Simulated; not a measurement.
# Charge state 0 of V_B in BP (F-43m), part 2 of 2

Aim: the structure, spin and electronic states of V_B in BP (F-43m) with charge 0. The model is a cell of 54 host atoms with 1 B taken out.

Plane-wave PAW DFT, r2SCAN; relaxation and single points of a defect supercell.

So far: The starting structure; Geometry, r2SCAN.

## Step 3: Single point on the relaxed structure

Level of this step: plane-wave PAW DFT, r2SCAN; single point of a neutral defect supercell on the structure relaxed with r2SCAN; PAW set soft_1.

This run also reports how far each state near the gap is spread, and the spin density at the nuclei.

q0_M1.point/input.yaml reads:

```yaml
crystal:
  checkpoint: "../q0_M1.relax.run"
  host: checkpoint
basis:
  ecutwfc: 500
  xc_grid: 2
hamiltonian:
  xc: r2scan
  pseudopotentials: { kind: paw, paw: { folder: soft_1 } }
kpoints:
  mp_grid: { grid: [2, 2, 2], shift: [0.5, 0.5, 0.5] }
magnetization:
  spin_polarized: true
  initial_magnetization: 1
  spin_locking: { lock_magnetization: hard }
scf:
  occupations: { method: fixed }
  max_iter: 80
output:
  forces: true
  eigenvalues: true
  charged_corrections:
    epsilon: 9.31
    static_epsilon: 9.42
    defect_position: [0.666667, 0.333333, 0.666667]
  eigenstates: { localisation: true }
  populations: true
  efg: {}
  band_densities: [{ bands: [v1, v1] }, { bands: [c1, c1] }]
  write_density: true
  write_potential: true
  volumetric_format: npy
  elf: true
checkpoint:
  read: "../q0_M1.relax.run"
  write: "../q0_M1.point.run"
  compress: false
  write_wavefunctions: false
  write_every: 100000
```

Run with:

```bash
dft run input.yaml --threads 4 --pin off --max-ram 7536MiB --backend cpu --events-out ev --progress --plain --runs-dir out
```

Numbers of over 12 decimals in the logs are rounded to 6 here.

Log:

```text
[...]
crystal.checkpoint: the structure is that of <dir>, a `relax` run, at its step 10: its result, under r2scan at a charge of 0 e; 53 atoms read, 0 with a starting moment; crystal.structure_sha256 for this input is
[...]
Crystal: 53 atoms, lattice volume = 602.196 Å³
Basis set: ecut = 500 eV, 15353 PW (Γ), exchange–correlation on 144×144×144 points (8 copies of the dense FFT grid, shifted against one another)
Bands: 160, of which v1, the nominal top of the filled ones, is band 107 counted from 1 (106 counted from 0)
Symmetry: 1 space group operations
[...]
k-points: 4 of 8 (time reversal used)
[...]
Stability of the state it starts from, as read at its close in the collinear treatment: not read, because the mixer in use, unlike msr1, does not test its closes by its own steps (another_mixer); its run was given moments
Starting moments: Σ|m| = 1 μB on 53 of 53 sites; this step starts from the density that it was given
[...]
SCF iter   1: F=—  HF=-24589.240923 eV  |F-HF|=—  |Δ(HF+E_count)|=         —  Δρ=3.90e-7 (↑3.90e-7 ↓3.43e-7)  dr2=2.61e-9  dr2_τ=1.03e-11  dr2_m=5.99e-11  M=1.000 μB ∫|m|=1.094 μB  β_m=1.20  ethr=3.89e-12  ⟨swp⟩=3.5  Hψ=3002  notcnv=0
[...]
SCF iter   2: F=-24589.240923 eV  HF=-24589.240923 eV  |F-HF|=1.13e-9  |Δ(HF+E_count)|=   1.09e-9  Δρ=3.16e-7 (↑3.16e-7 ↓2.77e-7)  dr2=1.80e-9  dr2_τ=5.79e-12  dr2_m=3.93e-11  M=1.000 μB ∫|m|=1.094 μB  ethr=1.23e-12  ⟨swp⟩=8.0  Hψ=5546  notcnv=0
SCF 1 converged in 2 iterations: F = -24589.240923 eV  dr2 = 1.80e-9
[...]
this state was not tested for a lower state beside it, because the mixer in use, unlike msr1, does not test its closes by its own steps (another_mixer; see scf.mixing.algorithm and scf.lower_state_search)
SCF converged after 2 iterations
Magnetization: 1.0000 μB (107.0000 up, 106.0000 down)
Absolute magnetization: 1.0966 μB (∫|ρ↑−ρ↓|, with the PAW one-centre terms)
[...]
Per-site moments (μB) at R_I (Å): [(-6.157753954362165e-5, 0.797510), (0.00776351, 0.796006), (-0.000401464, 0.797785), [... 50 left out ...]
Free energy (F): -24589.240923 eV
[...]
Internal energy: -24589.240923 eV  (E = F + TS)
E sigma→0 (E₀):  -24589.240923 eV
Fermi energy:    10.264936 (↑ 10.271674, ↓ 10.102642) eV
[...]
--- Forces (eV/Å), atoms counted from 1 ---
  atom   1  B     -0.00014681     0.00030252    -0.00091009
  atom   2  P      0.00156580     0.00110645     0.00077850
  [... 2 atoms left out ...]
  atom   5  B     -0.00044370    -0.00112456     0.00683401
  [... 3 atoms left out ...]
  atom   9  B     -0.00006227    -0.00029429    -0.00132192
  [... 1 atom left out ...]
  atom  11  B      0.00052008    -0.00120152    -0.00154318
  [... 10 atoms left out ...]
  atom  22  P      0.00219227     0.00632422     0.00468376
  [... 1 atom left out ...]
  atom  24  P     -0.00098555    -0.00739417     0.00471695
  [... 3 atoms left out ...]
  atom  28  P      0.01959136    -0.00561732    -0.00482417
  [... 6 atoms left out ...]
  atom  35  B     -0.00493680     0.00246786     0.00707598
  [... 4 atoms left out ...]
  atom  40  P     -0.00834567     0.00830444    -0.00466701
  [... 2 atoms left out ...]
  atom  43  B     -0.00031476     0.00236437     0.00083564
  [... 6 atoms left out ...]
  atom  50  B     -0.00697804     0.00369172    -0.00315024
  [... 3 atoms left out ...]
  max |Σ_I F_I| component: 3.18e-3 eV/Å
--- PAW observables at the nuclei: V_zz in 10²¹ V/m², potentials from the cell's mean, atoms counted from 1 ---
  [... 8 lines on atoms farther from the defect left out ...]
  atom   5  B  V_zz =    +0.469325   η = 0.0460   by run symmetry: allowed
            electrostatic potential = -326.368730 V   contact ρ = 485.219150 e/Å³   contact ρ_s (e/Å³): all electrons -0.001971, valence -0.001647
  [... 6 lines on atoms farther from the defect left out ...]
  atom   9  B  V_zz =    +0.363972   η = 0.1074   by run symmetry: allowed
[...]
atom  11  B  V_zz =    +0.192227   η = 0.5096   by run symmetry: allowed
[...]
atom  22  P  V_zz =    -0.902587   η = 0.0154   by run symmetry: allowed
[...]
atom  24  P  V_zz =    +1.951101   η = 0.3845   by run symmetry: allowed
[...]
atom  28  P  V_zz =    +3.448992   η = 0.2322   by run symmetry: allowed
[...]
atom  35  B  V_zz =    +0.463934   η = 0.0433   by run symmetry: allowed
[...]
atom  40  P  V_zz =    +3.772528   η = 0.2297   by run symmetry: allowed
[...]
atom  43  B  V_zz =    +0.168525   η = 0.6928   by run symmetry: allowed
[...]
atom  50  B  V_zz =    +0.331541   η = 0.1469   by run symmetry: allowed
[...]
--- Band table (eV; the first three rows and the last of 8) ---
[...]
[... further k-points left out ...]
--- Löwdin populations: 53 sites ---
  site symbol       q [e]    m [muB]
     0      B      3.6712    -0.0001
     1      P      4.2500     0.0145
  [... 2 atoms left out ...]
     4      B      3.6478    -0.0002
  [... 3 atoms left out ...]
     8      B      3.6555     0.0109
  [... 1 atom left out ...]
    10      B      3.6675     0.0214
  [... 10 atoms left out ...]
    21      P      4.5518     0.3897
  [... 1 atom left out ...]
    23      P      4.5075     0.2055
  [... 3 atoms left out ...]
    27      P      4.4853     0.0783
  [... 6 atoms left out ...]
    34      B      3.6474    -0.0025
  [... 4 atoms left out ...]
    39      P      4.4786     0.0408
  [... 2 atoms left out ...]
    42      B      3.6652     0.0206
  [... 6 atoms left out ...]
    49      B      3.6569     0.0116
  [... 3 atoms left out ...]
  spilling = 0.008646 (of n_electrons = 213.000000)
--- Band densities, each state counted as filled ---
  window                                       electrons  max residual (eV)  cut levels
  bands: [v1, v1]                    1.000000 + 1.000000             1.9e-5           0
  bands: [c1, c1]                    1.000000 + 1.000000             2.1e-5           0
```

Run time: 59 s. Hardware: 4 threads of Arm Neoverse V1, shared host; peak memory 2.8 GiB.

From eigenstates.tsv, first k-point; energies on the run's zero. The participation number counts the atoms that a state is spread over, of 53; bands count from 0.

```tsv
spin	band	energy (eV)	occupation	participation	largest share on	share
down	100	8.344	1.00	44.0	P22	0.03
down	101	8.346	1.00	44.2	P22	0.04
down	102	8.425	1.00	44.7	P47	0.03
down	103	9.081	1.00	41.7	P40	0.05
down	104	9.093	1.00	42.4	P24	0.05
down	105	10.103	1.00	6.4	P22	0.37
down	106	10.480	0.00	9.6	P40	0.22
down	107	10.556	0.00	8.4	P24	0.31
down	108	11.564	0.00	51.6	P24	0.03
down	109	11.566	0.00	51.4	P44	0.03
down	110	11.599	0.00	50.8	P14	0.03
up	101	8.325	1.00	44.1	P30	0.03
up	102	8.372	1.00	42.1	P22	0.04
up	103	9.035	1.00	40.0	P24	0.06
up	104	9.056	1.00	40.9	P40	0.05
up	105	9.547	1.00	7.7	P22	0.33
up	106	10.272	1.00	10.4	P24	0.26
up	107	10.391	0.00	9.9	P40	0.23
up	108	11.539	0.00	51.8	P12	0.02
up	109	11.550	0.00	51.7	P44	0.03
up	110	11.572	0.00	51.2	P14	0.03
up	111	11.869	0.00	48.6	P46	0.03
```

Löwdin populations of the atoms near the centre, and their excess over far atoms of the same element, which can also hold differences between inequivalent host sites (the log counts sites from 0):

```tsv
atom	distance from the centre (Å)	electrons	excess
P40	1.92	4.479	0.226
P28	1.92	4.485	0.233
P24	1.93	4.507	0.255
P22	1.94	4.552	0.299
B5	3.13	3.648	-0.024
B35	3.13	3.647	-0.024
B9	3.13	3.655	-0.016
B50	3.14	3.657	-0.015
```

The largest moments in the atoms' spheres: P22 0.13, P24 0.07, P28 0.03, P20 0.02, P40 0.02, B43 0.02 μB.

Contact couplings A = (2/3) μ0 ge μB gN μN ρs / (2S h), for each element's most abundant magnetic isotope:

```tsv
atom	isotope	distance from the centre (Å)	contact spin density (e/Å³)	A (MHz)
P22	31P	1.94	2.04	546.2
P24	31P	1.93	1.17	315.2
P28	31P	1.92	0.444	119.2
P40	31P	1.92	0.229	61.4
P20	31P	4.87	0.190	50.9
P34	31P	4.87	0.147	39.5
P4	31P	4.87	0.134	35.8
P32	31P	4.87	0.0555	14.9
P2	31P	4.87	0.0498	13.4
P10	31P	3.70	0.0406	10.9
```

Spin density in the ac plane at fractional y = 0.333, through the centre, with atoms of B within 0.45 Å of it.

Values in units of 1e-2 e/Å³, 13 rows by 16 columns, each cell a mean:
```
 0.0  0.0  0.0  0.1  0.2  0.3  0.1  0.0  0.2  0.6  1.0  0.4  0.1  0.0  0.1  0.1
 0.0  0.0  0.0  0.1  0.2  0.1 -0.1  0.3  2.5  3.5  1.3  0.1  0.1  0.0  0.0  0.0
 0.0  0.0  0.0  0.0  0.2  0.2  0.0  0.2  1.9  5.2  3.9  0.9  0.1  0.0  0.0  0.0
 0.5  0.2  0.2  0.4  0.2  0.4  0.0  0.4  1.3  0.9  0.8  0.7  0.4  0.1  0.2  0.3
 0.8  0.7  0.3  1.2  1.7  0.4  0.3  0.2  5.5  6.7  1.5  0.1  1.0  0.9  0.2  1.1
 0.6  0.4  0.3  0.4  1.4  0.3  0.2  0.4  1.7  9.8  6.8  1.1  0.6  1.6  0.3  0.5
 0.3  0.1  0.1  0.1  0.2  0.1  0.0  0.6  0.8  0.6  2.4  1.2  0.2  0.3  0.3  0.3
 0.2  0.0  0.0  0.0  0.0  0.0  0.0  0.0  0.3  0.7  0.5  0.0  0.0  0.0  0.2  0.6
 0.3  0.2  0.1  0.0  0.0  0.0 -0.1  0.0  0.3  0.6  0.9  0.5  0.2  0.0  0.1  0.3
 0.4  0.4  0.2  0.0  0.1  0.0 -0.1  0.0  0.4  1.6  1.9  0.6  0.1  0.1  0.0  0.1
 0.0  0.1  0.1  0.5  0.6  0.1  0.0  0.1  0.4  0.9  0.9  0.4  0.0  0.0  0.0  0.0
 0.0  0.0  0.0  0.5  0.9  0.2  0.0  0.1  0.2  0.9  1.2  0.4  0.0  0.0  0.0  0.0
 0.0  0.0  0.0  0.0  0.3  0.1  0.0  0.4  0.6  0.7  1.0  0.6  0.0  0.0  0.0  0.0
```
Columns run along a (9.5 Å), rows up along c (9.5 Å). Atoms in or near the plane, at fractional coordinates: B at (0.00, 0.00), B at (0.00, 0.34), B at (0.00, 0.67), B at (0.33, 0.00), B at (0.33, 0.33), B at (0.33, 0.67), B at (0.67, 0.00), B at (0.67, 0.34).

Valence density in the ac plane at fractional y = 0.333, through the centre, with atoms of B within 0.45 Å of it. It is the smooth field of the valence electrons, not physical close to the nuclei.

Ten even steps from '0' (0.07 e/Å³) to '9' (0.79 e/Å³), each cell a mean:
```
799866799689766799689766799
778887898778887898778887898
433577776433577787433577776
311136875311136775311136875
310013797310012454200013797
520002589520000122100002589
842102479742100000000012479
576333576576432100001223586
789766799799865420001356899
778887898778888752001467899
433577776433577774100257776
311136875311136886200136885
310013797310013787310014797
520002589520002589520002599
852102479842102489742102479
576323576576323586576333586
789766799799866799799866799
767887898778887898778887898
433577776433577776433577776
311136875311136776311136875
310013786310013786310013797
520002588520002588520002589
842102479842112479742102479
576323576586323586576323576
```
Columns run along a (9.5 Å), rows up along c (9.5 Å). Atoms in or near the plane, at fractional coordinates: B at (0.00, 0.00), B at (0.00, 0.34), B at (0.00, 0.67), B at (0.33, 0.00), B at (0.33, 0.33), B at (0.33, 0.67), B at (0.67, 0.00), B at (0.67, 0.34).

Electrostatic potential energy in the ac plane at fractional y = 0.333, through the centre, with atoms of B within 0.45 Å of it. With pseudopotentials it is smooth inside the atoms' cores, unlike the true potential.

Values in eV, 13 rows by 16 columns, each cell a mean:
```
-22  -4   0  -7  -2 -20 -14   3  -7  -2 -14 -21   2  -5  -5  -6
  7   8   3 -19 -11   6   8   7 -11 -18   3   8   8  -4 -21  -3
  9  12  11   5   0   7  12  12   9   3   7  12  12  10   2   2
-10   9  11   8 -13 -17   5  12  12  13  13  13  12  11   4 -20
-30  -4   3   1  -6 -28 -16   5   2   8  13  13   9   1   1 -16
  1   5  -1 -21  -8   3   3   4 -16 -14   8  13  10 -10 -23  -2
  9  12  10  -1  -5   7  12  11   4  -5   4  12  13   7  -5  -2
  1  11  12   8  -6  -5   9  12  10   0  -9   6  12  11   5 -10
-29   0   7   6 -13 -31 -11   7   6  -2 -30 -22   6   6   4 -25
-10   0  -2 -16  -3  -7  -6   2 -14  -8  -3  -9   3  -9 -14  -1
  9  11   7 -10 -10   7  10   9  -4 -14   3  10  10   2 -14  -3
  7  12  12   8   1   4  11  12  10   3   2  10  12  11   5   0
-22   5  10   8 -16 -27  -2  10   9  -5 -29 -12   9   9   4 -26
```
Columns run along a (9.5 Å; values clipped at the 3rd and 97th percentile), rows up along c (9.5 Å). Atoms in or near the plane, at fractional coordinates: B at (0.00, 0.00), B at (0.00, 0.34), B at (0.00, 0.67), B at (0.33, 0.00), B at (0.33, 0.33), B at (0.33, 0.67), B at (0.67, 0.00), B at (0.67, 0.34).

From the caveats of place-levels on the r2SCAN run of this state at a 2×2×2 shifted mesh, each cut to its opening words:

- charge 0 (1 μB): its alignment with the host at atomic sites is doubtful: the mean over the far sites moves by -0.0592 eV from their farther parts to their nearer, more than [...]
- charge 0 (1 μB): filled levels lie above empty ones at the fixed electron count
- charge 0 (1 μB): flagged: stability check not made

## Step 4: Results

```json
{
 "charge": "0",
 "total moment": "1.00 μB, locked in the input",
 "energy gained in the first finished relaxation of this state as set up": "1.46 eV, from the randomly displaced start",
 "largest displacement from the ideal sites": "0.03 Å",
 "atoms nearest to the centre": "P 1.92, P 1.92, P 1.93, P 1.94, B 3.13, B 3.13, B 3.13, B 3.14, B 3.15, B 3.15, B 3.15, B 3.15, B 3.15, B 3.15 Å",
 "states at the filling edge": "highest filled above lowest empty"
}
```

In words: At charge 0 the cell relaxes by 1.46 eV from its start (a figure that depends in part on that start) in its first finished relaxation; after the last one (r2SCAN) atoms stand up to 0.03 Å from the ideal sites. place-levels (r2SCAN) holds charge 0 at 1 μB, and puts (+1/0) at 0.21 eV and (0/−1) at 0.69 eV above the valence top, with a gap of 1.34 eV. The energy fell by 1.456 eV from the randomly displaced start; against the sites as typed, B5 ends farthest off, by 0.03 Å, once the mean shift is taken out. Under r2SCAN at a 2×2×2 shifted mesh, the highest filled level lies above the lowest empty one, over k-points or spin channels, which fixed occupations don't describe. What this leaves open: r2SCAN makes the gap too small and tends to spread out bound carriers.

[Logs are printed without paths, hosts, clocks, repeated set-up lines and the standing remarks that a program may print on its own settings, such as how far it seeks lower states.]

[Hosts, paths, dates, database ids (printed as entryN), source tags and the programs' standing remarks are cut or masked in the printed files.]

[A defect's name tells the site on which it was built; relaxed atoms can leave that site.]

[For some hosts the program warned that the k-mesh of the response run may be too coarse for force constants and the static dielectric constant; such warnings are not shown here.]
